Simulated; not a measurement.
# Where Ba_Sn puts its levels in the gap of BaSnF6 (R-3)

Aim: at which Fermi levels does Ba_Sn in BaSnF6 (R-3) change its charge? The model is a cell of 64 host atoms with 1 Sn taken out and 1 Ba put in.

Main program and level: unnamed code; place-levels on PBEsol runs: charge-transition levels and formation energies with image-charge correction and potential alignment at the atomic sites.

Most raw output is cut from this account.

### 1. Set-up

The cell holds 64 atoms: 9 Ba, 7 Sn and 48 F. Its edges and angles: a = 9.874 Å, b = 9.874 Å, c = 9.874 Å, α = 97.5°, β = 97.5°, γ = 97.5°. It derives from BaSnF6 (space group R-3). Nearest the centre at fractional (0.750, 0.750, 0.750): Ba58 at 0.00 Å, F61 at 1.98 Å, F63 at 1.98 Å, F62 at 1.98 Å, F59 at 1.98 Å, F60 at 1.98 Å, F64 at 1.98 Å, F52 at 3.65 Å.

Coordinates:

```xyz
64
Lattice="7.4210 4.2845 4.9054 -7.4210 4.2845 4.9054 0.0000 -8.5691 4.9054" Properties=species:S:1:pos:R:3 pbc="T T T"
Ba    0.0000    0.0000    0.0000
Sn    0.0000    0.0000    3.6791
F     0.3280   -1.5173    2.4463
F     1.1500    1.0427    2.4463
F     1.4780   -0.4746    4.9118
F    -1.1500   -1.0427    4.9118
F    -0.3280    1.5173    4.9118
F    -1.4780    0.4746    2.4463
Ba    0.0000   -4.2845    2.4527
Sn    0.0000   -4.2845    6.1318
F     0.3280   -5.8018    4.8990
F     1.1500   -3.2418    4.8990
F     1.4780   -4.7591    7.3646
F    -1.1500   -5.3272    7.3646
F    -0.3280   -2.7673    7.3646
F    -1.4780   -3.8100    4.8990
Ba   -3.7105    2.1423    2.4527
Sn   -3.7105    2.1423    6.1318
F    -3.3825    0.6250    4.8990
F    -2.5605    3.1850    4.8990
F    -2.2325    1.6677    7.3646
F    -4.8605    1.0996    7.3646
F    -4.0385    3.6596    7.3646
F    -5.1885    2.6168    4.8990
Ba   -3.7105   -2.1423    4.9054
Sn   -3.7105   -2.1423    8.5845
F    -3.3825   -3.6596    7.3518
F    -2.5605   -1.0996    7.3518
F    -2.2325   -2.6168    9.8173
F    -4.8605   -3.1850    9.8173
F    -4.0385   -0.6250    9.8173
F    -5.1885   -1.6677    7.3518
Ba    3.7105    2.1423    2.4527
Sn    3.7105    2.1423    6.1318
F     4.0385    0.6250    4.8990
F     4.8605    3.1850    4.8990
F     5.1885    1.6677    7.3646
F     2.5605    1.0996    7.3646
F     3.3825    3.6596    7.3646
F     2.2325    2.6168    4.8990
Ba    3.7105   -2.1423    4.9054
Sn    3.7105   -2.1423    8.5845
F     4.0385   -3.6596    7.3518
F     4.8605   -1.0996    7.3518
F     5.1885   -2.6168    9.8173
F     2.5605   -3.1850    9.8173
F     3.3825   -0.6250    9.8173
F     2.2325   -1.6677    7.3518
Ba    0.0000    4.2845    4.9054
Sn    0.0000    4.2845    8.5845
F     0.3280    2.7673    7.3518
F     1.1500    5.3272    7.3518
F     1.4780    3.8100    9.8173
F    -1.1500    3.2418    9.8173
F    -0.3280    5.8018    9.8173
F    -1.4780    4.7591    7.3518
Ba    0.0000    0.0000    7.3582
Ba    0.0000    0.0000   11.0372
F     0.3280   -1.5173    9.8045
F     1.1500    1.0427    9.8045
F     1.4780   -0.4746   12.2700
F    -1.1500   -1.0427   12.2700
F    -0.3280    1.5173   12.2700
F    -1.4780    0.4746    9.8045
```

Known beforehand: the electronic dielectric constant, (2.44, 2.44, 2.55), and the static one, (10.54, 10.54, 10.08), from a response run on this crystal (DFPT, PBEsol) at that run's own cell.

The cell's shortest repeat is 9.9 Å.

### 2. Charge states

Levels follow from differences of total energies between charge states, each relaxed by itself.

Random displacements of about 0.05 Å break the site symmetry at the start, so that the relaxation can reach a distorted minimum if there is one. Forces are taken at one point at (¼, ¼, ¼). The cell holds 2 electrons more than the neutral one, with a uniform background that keeps it neutral on the whole.

The sampling was tested on the host first: at the k-points planned (1x1x1 shifted 0.25 0.25 0.25) its energy lies 0.000 eV an atom from the dense-mesh value, under the bound of 0.02 eV set for this test; that bounds the host's error, not the defect's.

One state's input; the others differ in charge, spin, start and seed, and in occupations where the table says so.

File qm2.relax/input.yaml:

```yaml
crystal:
  lattice:
    - [3.71051528, 2.14226698, 2.45272063]
    - [-3.71051528, 2.14226698, 2.45272063]
    - [0.0, -4.28453401, 2.45272058]
  atoms:
    - { symbol: Ba, position: [0.0, 0.0, 0.0] }
    - { symbol: Sn, position: [0.5, 0.5, 0.5] }
    - { symbol: F, position: [0.25862019, 0.17021854, 0.56854978] }
    - { symbol: F, position: [0.56854978, 0.25862019, 0.17021854] }
    - { symbol: F, position: [0.82978146, 0.43145022, 0.74137981] }
    - { symbol: F, position: [0.43145022, 0.74137981, 0.82978146] }
    - { symbol: F, position: [0.74137981, 0.82978146, 0.43145022] }
    - { symbol: F, position: [0.17021854, 0.56854978, 0.25862019] }
  supercell: [2, 2, 2]
  defects: [{ substitution: { at: 57, symbol: Ba } }]
total_charge: -2
basis:
  ecutwfc: 420
  xc_grid: 2
hamiltonian:
  xc: pbesol
kpoints:
  mp_grid: { grid: [1, 1, 1], shift: [0.25, 0.25, 0.25] }
scf:
  occupations: { method: fixed }
  max_iter: 100
output:
  forces: true
  charged_corrections:
    epsilon: [2.44, 2.44, 2.55]
    static_epsilon: [10.54, 10.54, 10.08]
relax:
  f_tol: 0.02
  max_steps: 80
  random_displacement: { amplitude: 0.05, seed: 6409 }
checkpoint:
  write: "../qm2.relax.run"
  compress: false
  write_wavefunctions: true
  write_every: 100000
```

The run is started by

```sh
dft run input.yaml --threads 4 --pin off --max-ram 7536MiB --backend cpu --events-out ev --progress --plain --runs-dir out
```

The relaxed structure is kept and the sampling changed to a 2×2×2 shifted mesh.

The run of this state that the levels use, under PBEsol:

File qm2.point/input.yaml:

```yaml
crystal:
  checkpoint: "../qm2.relax.run"
  host: checkpoint
total_charge: -2
basis:
  ecutwfc: 420
  xc_grid: 2
hamiltonian:
  xc: pbesol
kpoints:
  mp_grid: { grid: [2, 2, 2], shift: [0.5, 0.5, 0.5] }
scf:
  occupations: { method: fermi_dirac, width: 0.01 }
  max_iter: 100
output:
  forces: true
  eigenvalues: true
  charged_corrections:
    epsilon: [2.44, 2.44, 2.55]
    static_epsilon: [10.54, 10.54, 10.08]
    defect_position: [0.75, 0.75, 0.75]
  eigenstates: { localisation: true }
  populations: true
  band_densities: [{ bands: [v1, v1] }, { bands: [c1, c1] }]
  write_density: true
  write_potential: true
  volumetric_format: npy
checkpoint:
  read: "../qm2.relax.run"
  write: "../qm2.point.run"
  compress: false
  write_wavefunctions: false
  write_every: 100000
```

Relaxations under PBEsol at one point at (¼, ¼, ¼); times on 4 threads of Arm Neoverse V2, shared host:

| charge | moment (μB) | occupations | outcome | steps | largest displacement against the far atoms (Å) | time |
| --- | --- | --- | --- | --- | --- | --- |
| −2 | 0 | fixed | converged | 8 | 0.52 | 1.7 min |
| −1 | 1 | fixed | converged | 7 | 0.48 | 4 min |
| 0 | 0 | fixed | converged | 5 | 0.43 | 83 s |
| 0 | 2 | fixed | not converged | 4 | - | 5.1 min |
| 0 | 2 | fermi-dirac | converged | 7 | 0.44 | 4.8 min |

Single points under PBEsol at a 2×2×2 shifted mesh; times on 4 threads of Arm Neoverse V2, shared host:

| charge | moment (μB) | occupations | outcome | time |
| --- | --- | --- | --- | --- |
| −2 | 0 | fermi-dirac | converged | 88 s |
| −1 | 1 | fermi-dirac | converged | 3.1 min |
| 0 | 0 | fermi-dirac | converged | 1.9 min |
| 0 | 2 | fermi-dirac | converged | 3.9 min |

Distances (Å) from Ba58 to the nearest atoms after relaxation with PBEsol:

| charge | moment (μB) | 1. | 2. | 3. | 4. | 5. | 6. |
| --- | --- | --- | --- | --- | --- | --- | --- |
| −2 | 0 | F 2.48 | F 2.48 | F 2.48 | F 2.48 | F 2.48 | F 2.48 |
| −1 | 1 | F 2.40 | F 2.40 | F 2.40 | F 2.40 | F 2.41 | F 2.41 |
| 0 | 0 | F 2.31 | F 2.31 | F 2.31 | F 2.31 | F 2.31 | F 2.31 |
| 0 | 2 | F 2.37 | F 2.37 | F 2.37 | F 2.37 | F 2.37 | F 2.37 |

### 3. Levels against the band edges, PBEsol

A charged cell interacts with its images and the background, and its potential has another zero than the host's. place-levels removes the first by a point-charge model, screened by the static dielectric constant since the ions have relaxed around the charge, and the second by comparing potentials at atoms far from the defect.

The host is a run of the defect-free crystal in the same cutoffs, grids and k-points, so that basis and sampling errors cancel in part in the differences. The host is run in a cell of 8 atoms on a matching mesh. Its band edges are searched through the zone by a band path, so the gap is smaller than, or equal to, that on the mesh. Chemical potentials are energies per atom of Sn (alpha-Sn (diamond)) and Ba (bcc), run with the same functional and cutoff.

File levels.point.yaml:

```yaml
host:
  run: host.point.run
states: [qm2.point.run, qm1_M1.point.run, q0.point.run, q0_M2.point.run]
geometry_from:
  qm2.point.run: qm2.relax.run
  qm1_M1.point.run: qm1_M1.relax.run
  q0.point.run: q0.relax.run
  q0_M2.point.run: q0_M2.relax_smeared.run
  host.point.run: host.relax.run
chemical_potentials:
  Sn:
    energy: -5949.752393
    dataset: "<sha256 of the dataset>"
  Ba:
    energy: -5862.611346
    dataset: <sha256 of the dataset>
epsilon: [2.44, 2.44, 2.55]
static_epsilon: [10.54, 10.54, 10.08]
vertical:
  - { from: qm2.point.run, to: qm2.point_neutral.run }
  - { from: qm1_M1.point.run, to: qm1_M1.point_neutral.run }
```

The run is started by

```sh
dft place-levels levels.point.yaml -- --threads 4 --pin off --max-ram 7536MiB
```

Wall time 0.31 s (4 threads of Arm Neoverse V2, shared host).

Under PBEsol the gap is 5.25 eV, (0/−1) 0.85, (−1/−2) 1.77 eV.

Levels between the charges placed, in eV above the valence top:

|  | gap (eV) | (0/−1) | (−1/−2) |
| --- | --- | --- | --- |
| PBEsol | 5.25 | 0.85 | 1.77 |

Corrections by state:

| charge | moment (μB) | image terms and alignment (eV) | band filling (eV) | ε used | over the lowest of its charge, as the program ranks them, band filling apart (eV) |
| --- | --- | --- | --- | --- | --- |
| 0 | 0.0 | 0.000 | - | - | 0.000 |
| −1 | 1.0 | 0.111 | - | principal values (10.08, 10.54, 10.54) | 0.000 |
| −2 | 0.0 | 0.626 | - | principal values (10.08, 10.54, 10.54) | 0.000 |
| 0 | 2.0 | 0.000 | - | - | 0.044 |

The charged structures listed were also run neutral, and place-levels reads from each pair, by the potential or the spins, how wide the charge is by which they differ; that can be the carrier of either run.

| charge | rms radius (Å) | spread where it is widest against the cell (Å) | wide from (Å) | reading |
| --- | --- | --- | --- | --- |
| −1 | 2.9 | 1.69 | 1.68 | wide |
| −2 | 4.1 | 2.37 | 1.68 | wide |

The neutral runs of these pairs need not share the spin of the lowest neutral state, and very wide values only mean spread over the cell.

From the program's caveats on the states, each cut to its opening words:

- charge −1 (1 μB): it parts from the run at its places by a charge that spreads by about 1.7 Å along one vector (1.7 Å or more is wide), by the spins about the atoms, where the [...]
- charge −1 (1 μB): its alignment with the host at atomic sites is doubtful: the mean over the far sites moves by -0.0663 eV from their farther parts to their nearer, more than [...]
- charge −2: it parts from the run at its places by a charge that spreads by about 2.4 Å along one vector (1.7 Å or more is wide), by its potential at epsilon [2.44, 2.44, [...]
- charge −2: its alignment with the host at atomic sites is doubtful: the mean over the far sites moves by -0.1476 eV from their farther parts to their nearer, more than [...]
- charge −2: the far atoms show a dipole or second moment of the defect's charge, for which the correction takes or leaves out 0.055 eV: further moments aren't read, and [...]

Chemical potentials of the elements' reference phases, run alike. Formation energies (elemental references), with the Fermi level at the valence top and at the conduction bottom (gap 5.25 eV):

| charge | at valence top (eV) | at conduction bottom (eV) | correction included (eV) |
| --- | --- | --- | --- |
| 0 | 3.80 | 3.80 | 0.00 |
| −1 | 4.65 | -0.60 | 0.11 |
| −2 | 6.42 | -4.07 | 0.63 |

| Fermi level (eV) | lowest formation energy (eV) |
| --- | --- |
| 0.00 | 3.80 |
| 0.48 | 3.80 |
| 0.95 | 3.70 |
| 1.43 | 3.22 |
| 1.91 | 2.61 |
| 2.38 | 1.65 |
| 2.86 | 0.69 |
| 3.34 | -0.26 |
| 3.82 | -1.21 |
| 4.30 | -2.17 |
| 4.77 | -3.12 |
| 5.25 | -4.07 |

### 4. Levels against the band edges, LDA

LDA on the same structure is run to see how far the result rests on the functional, though not on the errors that semilocal functionals share; the sampling changes too, to one point at (¼, ¼, ¼), so differences hold both changes.

qm2.lda/input.yaml, as its differences from qm2.point/input.yaml of step 2:

```diff
@@ -8,5 +8,5 @@
 hamiltonian:
-  xc: pbesol
+  xc: lda
 kpoints:
-  mp_grid: { grid: [2, 2, 2], shift: [0.5, 0.5, 0.5] }
+  mp_grid: { grid: [1, 1, 1], shift: [0.25, 0.25, 0.25] }
 scf:
@@ -27,5 +27,5 @@
   volumetric_format: npy
+  elf: true
 checkpoint:
-  read: "../qm2.relax.run"
-  write: "../qm2.point.run"
+  write: "../qm2.lda.run"
   compress: false
```

The job ended after 26 s (4 threads; peak memory 1.8 GiB).

File levels.lda.yaml:

```yaml
host:
  run: host.lda.run
states: [qm2.lda.run, qm1_M1.lda.run, q0.lda.run, q0_M2.lda.run]
geometry_from:
  qm2.lda.run: qm2.relax.run
  qm1_M1.lda.run: qm1_M1.relax.run
  q0.lda.run: q0.relax.run
  q0_M2.lda.run: q0_M2.relax_smeared.run
  host.lda.run: host.relax.run
chemical_potentials:
  Sn:
    energy: -5879.513443
    dataset: "<sha256 of the dataset>"
  Ba:
    energy: -5779.583074
    dataset: <sha256 of the dataset>
```

The run is started by

```sh
dft place-levels levels.lda.yaml -- --threads 4 --pin off --max-ram 7536MiB
```

The job ended after 0.2 s (4 threads).

Under LDA the gap is 5.11 eV, (0/−1) 0.91, (−1/−2) 1.75 eV; the stage before (PBEsol, at other k-points) gave a gap of 5.25 eV and levels within 0.06 eV of these.

### 5. What a wrong or other choice does

In this try the input is made faulty on purpose, to show what that does.

Another version of the file is tried.

levels.try0.yaml is levels.point.yaml with these lines changed:

```diff
-states: [qm2.point.run, qm1_M1.point.run, q0.point.run, q0_M2.point.run]
+states: [qm2.relax.run, qm1_M1.point.run, q0.point.run, q0_M2.point.run]
-  qm2.point.run: qm2.relax.run
```

The run is started by

```sh
dft place-levels levels.try0.yaml -- --threads 4 --pin off --max-ram 7536MiB
```

It took 0.25 s on 4 threads of Arm Neoverse V2, shared host.

The change: a state from another k-mesh.

The command refused this file.

### 6. Side by side

Levels between neighbouring charges, in eV above each run's own valence top:

|  | gap (eV) | (0/−1) | (−1/−2) | CPU time a state at this stage (restarts are quicker than cold starts) |
| --- | --- | --- | --- | --- |
| PBEsol, 2×2×2 shifted mesh | 5.25 | 0.85 | 1.77 | 10 min |
| LDA on PBEsol structures, (¼, ¼, ¼) | 5.11 | 0.91 | 1.75 | 3.7 min |

### 7. Outcome

```
gap of the host                                                             : 5.25 eV (PBEsol)
level (0/minus 1)                                                           : 0.85 eV above the valence top
level (minus 1/minus 2)                                                     : 1.77 eV above the valence top
lowest of the charges placed, just above the valence top (0.02 eV)          : 0
lowest of the charges placed, just below the conduction bottom (0.02 eV)    : −2
lowest formation energy at mid-gap of the charges run, elemental references : 1.17 eV
```

**Reading.** Of the charges placed (−2, −1 and 0), the lowest changes at 0.85 eV (0/−1) and 1.77 eV (−1/−2) above the valence top, in a gap of 5.25 eV. Charges above 0 and below −2 were not placed, so these runs say nothing of levels that involve them. States placed: 0 at 0 μB and 2 μB; −1 at 1 μB; −2 at 0 μB. Other spin states or structures, where not listed, weren't placed. The program doubts the alignment of potentials for at least one state, a sign that the cell is small. Limits: PBEsol makes the gap too small and tends to spread out bound carriers; where a gas molecule sets a chemical potential or the host's formation energy, its binding is uncorrected; spin–orbit coupling, which can matter with heavy atoms, is left out.

[Logs are printed without paths, hosts, clocks, repeated set-up lines and the standing remarks that a program may print on its own settings, such as how far it seeks lower states.]

[Hosts, paths, dates, database ids (printed as entryN), source tags and the programs' standing remarks are cut or masked in the printed files.]

[Where a table of states has a column of steps, it counts the stored structures, which are thinned; the runs took as many ionic steps or more.]

[A defect's name tells the site on which it was built; relaxed atoms can leave that site.]

[For some hosts the program warned that the k-mesh of the response run may be too coarse for force constants and the static dielectric constant; such warnings are not shown here.]
